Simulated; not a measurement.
**H_i (bond centre, by O) (−1) in a 80-atom cell of Al2O3 (R-3c)**

Aim: the structure, spin and electronic states of H_i (bond centre, by O) in Al2O3 (R-3c) with charge −1. The model is a cell of 80 host atoms with 1 H put in.

Main program and level: unnamed code; plane-wave PAW DFT, PBEsol; relaxation and single points of a defect supercell at fixed charge in a uniform background.

Report form: the programs' logs are mostly left out.

## Step 1: The structure

The cell holds 81 atoms: 32 Al, 48 O and 1 H. Its edges and angles: a = 10.280 Å, b = 10.280 Å, c = 10.280 Å, α = 55.3°, β = 55.3°, γ = 55.3°. It derives from Al2O3 (space group R-3c). Nearest the centre at fractional (0.526, 0.352, 0.449): H81 at 0.00 Å, Al2 at 0.93 Å, O49 at 0.93 Å, O18 at 2.13 Å, O47 at 2.19 Å, O26 at 2.24 Å, Al53 at 2.24 Å, O20 at 2.24 Å. The cell carries charge −1.

Structure file:

The host's dielectric constants go in as inputs: (3.30, 3.30, 3.26) for the electrons alone, (9.72, 9.72, 11.81) with the ions, computed on the host (DFPT, PBEsol).

The cell's shortest repeat is 9.5 Å.

## Step 2: Geometry, PBEsol

The atoms start from small random displacements. Forces are taken at one point at (¼, ¼, ¼). The cell holds 1 electron more than the neutral one, with a uniform background that keeps it neutral on the whole.

qm1.relax/input.yaml reads:

```yaml
crystal:
  lattice:
    - [2.38693371, 1.37809682, 4.33826903]
    - [-2.38693371, 1.37809682, 4.33826903]
    - [0.0, -2.75619364, 4.33826903]
  atoms:
    - { symbol: Al, position: [0.64792089, 0.64792089, 0.64792089] }
    - { symbol: Al, position: [0.85207911, 0.85207911, 0.85207911] }
    - { symbol: Al, position: [0.14792089, 0.14792089, 0.14792089] }
    - { symbol: Al, position: [0.35207911, 0.35207911, 0.35207911] }
    - { symbol: O, position: [0.44414023, 0.05585977, 0.75] }
    - { symbol: O, position: [0.94414023, 0.25, 0.55585977] }
    - { symbol: O, position: [0.05585977, 0.75, 0.44414023] }
    - { symbol: O, position: [0.75, 0.44414023, 0.05585977] }
    - { symbol: O, position: [0.25, 0.55585977, 0.94414023] }
    - { symbol: O, position: [0.55585977, 0.94414023, 0.25] }
  supercell: [2, 2, 2]
  defects:
    - { interstitial: { symbol: H, position: [0.525524, 0.35206, 0.448988] } }
total_charge: -1
basis:
  ecutwfc: 420
  xc_grid: 2
hamiltonian:
  xc: pbesol
kpoints:
  mp_grid: { grid: [1, 1, 1], shift: [0.25, 0.25, 0.25] }
scf:
  occupations: { method: fixed }
  max_iter: 80
output:
  forces: true
  charged_corrections: { epsilon: [3.3, 3.3, 3.26], static_epsilon: [9.72, 9.72, 11.81] }
relax:
  f_tol: 0.02
  max_steps: 80
  random_displacement: { seed: 7571 }
checkpoint:
  write: "../qm1.relax.run"
  compress: false
  write_wavefunctions: true
  write_every: 100000
```

The run is started by

```
> dft run input.yaml --threads 2 --pin off --max-ram 3768MiB --backend cpu --events-out ev --progress --plain --runs-dir out
```

Run time: 3.1 min. Hardware: 2 threads of Arm Neoverse V2, shared host; peak memory 1.4 GiB; 6 min of CPU time.

The steps of the relaxation:

```csv
step,energy less that of the first step (eV),largest force component (eV/Å)
1,0.0000,49.1702
2,-10.3235,19.8260
3,-15.4036,5.3878
4,-16.9793,2.3709
5,-17.4909,1.7269
6,-17.8542,1.1592
7,-18.1457,0.6900
8,-18.3847,0.5769
9,-18.5908,0.5528
10,-18.7848,0.5204
11,-18.9929,0.4885
12,-19.2842,0.8017
13,-19.6879,0.6103
14,-20.0181,0.3329
15,-20.0674,0.0388
16,-20.0678,0.0037
```

The atoms that moved most (Å, from the sites as typed, ahead of the random displacement, the mean shift of all atoms taken out):

```csv
atom,dx,dy,dz,length
H81,-0.818,0.056,1.486,1.697
Al73,0.010,-0.001,-0.271,0.271
Al2,0.010,-0.001,0.234,0.234
O49,0.155,0.009,-0.072,0.171
O20,-0.054,-0.131,-0.072,0.159
O26,-0.070,0.120,-0.072,0.157
O57,0.091,-0.122,0.035,0.156
O65,0.075,0.130,0.034,0.153
```

The largest force component ends at 0.0037 eV/Å, within the tolerance of 0.02 eV/Å. The energy fell by 20.07 eV, counted from the randomly displaced start.

Neighbours of H81 at the end:

```csv
atom,distance (Å)
Al2,1.673
Al73,1.673
O65,2.133
O57,2.134
O49,2.134
O26,2.134
O38,2.134
O20,2.134
```

## Step 3: Single point

This run also reports how far each state near the gap is spread.

qm1.point/input.yaml reads:

```yaml
crystal:
  checkpoint: "../qm1.relax.run"
  host: checkpoint
total_charge: -1
basis:
  ecutwfc: 420
  xc_grid: 2
hamiltonian:
  xc: pbesol
kpoints:
  mp_grid: { grid: [1, 1, 1], shift: [0.25, 0.25, 0.25] }
scf:
  occupations: { method: fixed }
  max_iter: 80
output:
  forces: true
  eigenvalues: true
  charged_corrections:
    epsilon: [3.3, 3.3, 3.26]
    static_epsilon: [9.72, 9.72, 11.81]
    defect_position: [0.525524, 0.35206, 0.448988]
  eigenstates: { localisation: true }
  populations: true
  band_densities: [{ bands: [v1, v1] }, { bands: [c1, c1] }]
  write_density: true
  write_potential: true
  volumetric_format: npy
checkpoint:
  read: "../qm1.relax.run"
  write: "../qm1.point.run"
  compress: false
  write_wavefunctions: false
  write_every: 100000
```

Elapsed: 16 s, on 2 threads; peak memory 1.2 GiB.

States next to the filling edge at the first k-point, on the run's own zero (eigenstates.tsv). The participation number counts the atoms that a state is spread over, of 81; bands count from 0.

```csv
spin,band,energy (eV),occupation,participation,largest share on,share
both,187,7.375,2.00,43.3,O69,0.05
both,188,7.375,2.00,43.6,O25,0.05
both,189,7.378,2.00,31.2,O25,0.06
both,190,7.549,2.00,47.6,O18,0.04
both,191,7.549,2.00,47.6,O36,0.04
both,192,10.373,2.00,4.0,H81,0.47
both,193,14.012,0.00,79.4,O6,0.01
both,194,15.400,0.00,75.1,Al2,0.03
both,195,16.179,0.00,37.4,Al2,0.08
both,196,16.474,0.00,49.6,O57,0.05
both,197,16.474,0.00,49.6,O49,0.04
```

Under PBEsol at one point at (¼, ¼, ¼), the highest filled state is spread over 4 of 81 atoms, and the lowest empty one, 3.64 eV above it, is spread over 79 of 81 atoms.

Valence electrons by atom (Löwdin), nearest atoms first, with the excess over far atoms of the same element, which can also hold differences between inequivalent host sites (the log counts sites from 0):

```csv
atom,distance from the centre (Å),electrons,excess
Al2,0.84,1.800,0.057
O49,1.04,6.787,0.002
H81,1.69,1.312,-
O18,2.13,6.785,0.001
O47,2.18,6.785,0.001
Al53,2.27,1.744,0.001
O20,2.35,6.787,0.002
O26,2.35,6.787,0.002
```

Smooth density of the highest filled band in the bc plane at fractional x = 0.526, through the centre, with atoms of O and Al and H within 0.45 Å of it.

Ten steps, logarithmic in the rise over the least value, from '_' (0.00 × 1e-1 Å⁻³) to '@' (8.42 × 1e-1 Å⁻³), each cell a mean:
```
__________________________________________________________
__________________________________________________________
______________........____________________________________
______________..----::..__________________________________
______________..--++++::__________________________________
________________..==++--__________________________________
__________________--**##==..______________________________
__________________..==**++::______________________________
______________________......______________________________
____________________::--==++==::__________________________
____________________::++**####**==..______________________
________________......==##@@@@%%**--______________________
__________________..__--**%%@@@@##++::____________________
________________________--**####**++::____________________
__________________________::======--::____________________
______________________________......______________________
______________________________..--==::____________________
________________________________--====..__________________
____________________________________....__________________
__________________________________..::::..________________
__________________________________....::..________________
______________________________________....________________
__________________________________________________________
__________________________________________________________
```
Columns run along b (10.3 Å), rows up along c (10.3 Å). Atoms in or near the plane, at fractional coordinates: O at (0.12, 0.28), O at (0.12, 0.78), O at (0.64, 0.26), O at (0.62, 0.78), Al at (0.07, 0.08), O at (0.37, 0.22), Al at (0.07, 0.57), O at (0.36, 0.74), Al at (0.57, 0.07), O at (0.87, 0.22), Al at (0.56, 0.56), O at (0.87, 0.72), H at (0.50, 0.50).

Smooth density of the lowest empty band in the bc plane at fractional x = 0.526, through the centre, with atoms of O and Al and H within 0.45 Å of it.

Ten steps, logarithmic in the rise over the least value, from '_' (0.01 × 1e-2 Å⁻³) to '@' (4.06 × 1e-2 Å⁻³), each cell a mean:
```
++++++====----::::..::==++++++++++++++======--::..::==++++
========----::::::::::==++**++++++++++==========----==++++
==----------::......::--++++++======================++++++
::......::--::__..::..::====--....::--======------==++++==
..--++++::::::..==##**--::==--..==++----====....------====
::::****==::--::==%%@@##------..==##**----==::==####++::==
==----++==..----::==**##++::====::==++--::==----%%@@%%++::
====--::....--==--....----..==++++==::....--==--==%%%%**..
========------==--::____....::==++++++==----====--::--::::
++++========------::__..------::--==++++==--::----------==
****++==--==----::..__--++****==----==++++--..__::====++++
******++==------::..__--**%%%%##++::--++++--....__--++++++
++++++++====--------..::==##%%%%++--::======--....::==++++
++++++++==============::::==++**++::..--======--::--==++++
==----==============++++==::::--::..__::==============++++
::..::::--====--::::==++++==::________--==----::::--==++==
..--**++::--==--__--==--==++==..______::==--....------====
--::**##++::----::**%%##==--==::::----::----::==##%%**::--
==--::++==::--==::++@@@@##::----::--++==::----::##@@@@++::
======--....::====::**%%##--::----..::--..::--::==##%%**..
==========------==--::::::..--==--::..____..::--::::--::::
++++====++++--::::--------==++++==--::::..__..::--------==
++**++========::__..--==++++******==----::..____..--====++
++++++++======::..__::==++++******++++====::....__::==++++
```
Columns run along b (10.3 Å), rows up along c (10.3 Å). Atoms in or near the plane, at fractional coordinates: O at (0.12, 0.28), O at (0.12, 0.78), O at (0.64, 0.26), O at (0.62, 0.78), Al at (0.07, 0.08), O at (0.37, 0.22), Al at (0.07, 0.57), O at (0.36, 0.74), Al at (0.57, 0.07), O at (0.87, 0.22), Al at (0.56, 0.56), O at (0.87, 0.72), H at (0.50, 0.50).

Valence density in the bc plane at fractional x = 0.526, through the centre, with atoms of O and Al and H within 0.45 Å of it. It is the smooth field of the valence electrons, not physical close to the nuclei.

Ten steps, logarithmic in the rise over the least value, from '0' (0.0 e/Å³) to '9' (6.9 e/Å³), each cell a mean:
```
00122223455320000122223454310
00011112234321000111222344321
22111112222222222111111222222
44432113444322344421112333222
46775224677532357753224565422
36887433699863247885334798742
24677533479985335776433699974
32355432246775323455422368875
31123322113444311233222134665
21012222211233310012222211233
11112233332234431112234431001
01222233443345643222234553100
00122222344334654222223554310
00011211233323443211112344321
22211111122212222211111222222
45542112333222233321112333222
46775323566532346653224565422
35887533589863246876334799742
24677533479985335787533589974
32345432247886423566532368875
31123322123555421234322124555
21011223321123321012222211233
11112234442100111112234431001
01222234554210001222234553100
```
Columns run along b (10.3 Å), rows up along c (10.3 Å). Atoms in or near the plane, at fractional coordinates: O at (0.12, 0.28), O at (0.12, 0.78), O at (0.64, 0.26), O at (0.62, 0.78), Al at (0.07, 0.08), O at (0.37, 0.22), Al at (0.07, 0.57), O at (0.36, 0.74), Al at (0.57, 0.07), O at (0.87, 0.22), Al at (0.56, 0.56), O at (0.87, 0.72), H at (0.50, 0.50).

## Step 4: A variation

The first relaxation is repeated from another random start, with a change in its input.

qm1.try0/input.yaml reads:

```yaml
crystal:
  lattice:
    - [2.38693371, 1.37809682, 4.33826903]
    - [-2.38693371, 1.37809682, 4.33826903]
    - [0.0, -2.75619364, 4.33826903]
  atoms:
    - { symbol: Al, position: [0.64792089, 0.64792089, 0.64792089] }
    - { symbol: Al, position: [0.85207911, 0.85207911, 0.85207911] }
    - { symbol: Al, position: [0.14792089, 0.14792089, 0.14792089] }
    - { symbol: Al, position: [0.35207911, 0.35207911, 0.35207911] }
    - { symbol: O, position: [0.44414023, 0.05585977, 0.75] }
    - { symbol: O, position: [0.94414023, 0.25, 0.55585977] }
    - { symbol: O, position: [0.05585977, 0.75, 0.44414023] }
    - { symbol: O, position: [0.75, 0.44414023, 0.05585977] }
    - { symbol: O, position: [0.25, 0.55585977, 0.94414023] }
    - { symbol: O, position: [0.55585977, 0.94414023, 0.25] }
  supercell: [2, 2, 2]
  defects:
    - { interstitial: { symbol: H, position: [0.525524, 0.35206, 0.448988] } }
total_charge: -1
basis:
  ecutwfc: 420
  xc_grid: 2
hamiltonian:
  xc: pbesol
kpoints:
  mp_grid: { grid: [1, 1, 1], shift: [0.25, 0.25, 0.25] }
scf:
  occupations: { method: fermi_dirac, width: 0.01 }
  max_iter: 80
output:
  forces: true
  charged_corrections:
    epsilon: [3.3, 3.3, 3.26]
    static_epsilon: [9.72, 9.72, 11.81]
    defect_position: [0.525524, 0.35206, 0.448988]
relax:
  f_tol: 0.02
  max_steps: 40
  random_displacement: { seed: 7671 }
magnetization:
  spin_polarized: true
  initial_magnetization: 2
```

The job ended after 6.5 min (2 threads; peak memory 2.1 GiB; 13 min of CPU time).

The change under test: free moment. Keys that steer the run, such as step limits, occupations and the start, can differ too, as the input shows.

Relaxation path:

```csv
step,energy less that of the first step (eV),largest force component (eV/Å)
1,0.0000,29.8380
2,-7.0029,15.8235
3,-12.1900,4.9474
4,-13.7919,4.5012
5,-14.8861,3.6669
6,-15.6432,2.7758
7,-16.1694,1.2295
8,-16.5227,0.7175
9,-16.7522,0.6876
10,-17.0369,0.8891
11,-17.4079,0.9705
12,-17.7131,0.1198
13,-17.7167,0.0226
14,-17.7168,0.0056
```

The atoms that moved most (Å, from the sites as typed, ahead of the random displacement, the mean shift of all atoms taken out):

```csv
atom,dx,dy,dz,length
H81,-0.818,0.055,1.486,1.697
Al73,0.010,-0.001,-0.272,0.272
Al2,0.010,-0.001,0.234,0.235
O49,0.155,0.009,-0.072,0.171
O20,-0.054,-0.131,-0.072,0.159
O26,-0.071,0.120,-0.072,0.157
O57,0.091,-0.122,0.035,0.156
O65,0.075,0.130,0.035,0.154
```

With the change (free moment) the relaxation ends 0.000 eV above the first, level with it.

From the caveats of place-levels on the PBEsol run of this state at one point at (¼, ¼, ¼), each cut to its opening words:

- charge −1: how wide its charge is, is not read beside other atoms or cores, and a band state would take no correction
- charge −1: the far atoms show a dipole or second moment of the defect's charge, for which the correction takes or leaves out 0.121 eV: further moments aren't read, and [...]
- charge −1: its displacements don't fall off away from the defect: farther atoms stand 0.025 Å off the host's places

The relaxation ends 219 meV an atom lower than the displaced start, with a largest force component of 0.0056 eV/Å. No moment survives the cycle: this start ends non-magnetic.

## Step 5: Summary of results

- charge: −1
- total moment: none, the run has no spin polarisation
- energy gained in the first finished relaxation of this state as set up: 20.07 eV, from the start as set up
- largest displacement from the places given at the start: 1.70 Å
- neighbours of H81: Al 1.67, Al 1.67, O 2.13, O 2.13, O 2.13, O 2.13, O 2.13, O 2.13 Å
- correction by place-levels, image charge and alignment (PBEsol): 0.13 eV
- highest filled state at the first k-point: spread over 4 of 81 atoms
- lowest empty state at the first k-point: 3.64 eV above it, spread over 79 of 81 atoms

**Reading.** At charge −1 the cell relaxes by 20.07 eV from its start (a figure that depends in part on that start) in its first finished relaxation; after the last one (PBEsol) atoms stand up to 1.70 Å from the places given at the start; at the first k-point the highest filled state is spread over 4 of 81 atoms and the lowest empty one lies 3.64 eV above it. place-levels (PBEsol) holds charge −1 at 0 μB, and puts (0/−1) at 3.71 eV (no change of the lowest state) above the valence top, with a gap of 6.03 eV. The energy fell by 20.068 eV from the randomly displaced start; against the sites as typed, H81 ends farthest off, by 1.70 Å, once the mean shift is taken out. H81 ends 1.69 Å from where it was put, so the defect's name tells the start alone. With the change (free moment) the relaxation ends 0.000 eV above the first, level with it. Keep in mind: one k-point off the zone centre stands for the whole zone; PBEsol makes the gap too small and tends to spread out bound carriers.

[Logs are printed without paths, hosts, clocks, repeated set-up lines and the standing remarks that a program may print on its own settings, such as how far it seeks lower states.]

[Hosts, paths, dates, database ids (printed as entryN), source tags and the programs' standing remarks are cut or masked in the printed files.]

[A defect's name tells the site on which it was built; relaxed atoms can leave that site.]

[For some hosts the program warned that the k-mesh of the response run may be too coarse for force constants and the static dielectric constant; such warnings are not shown here.]
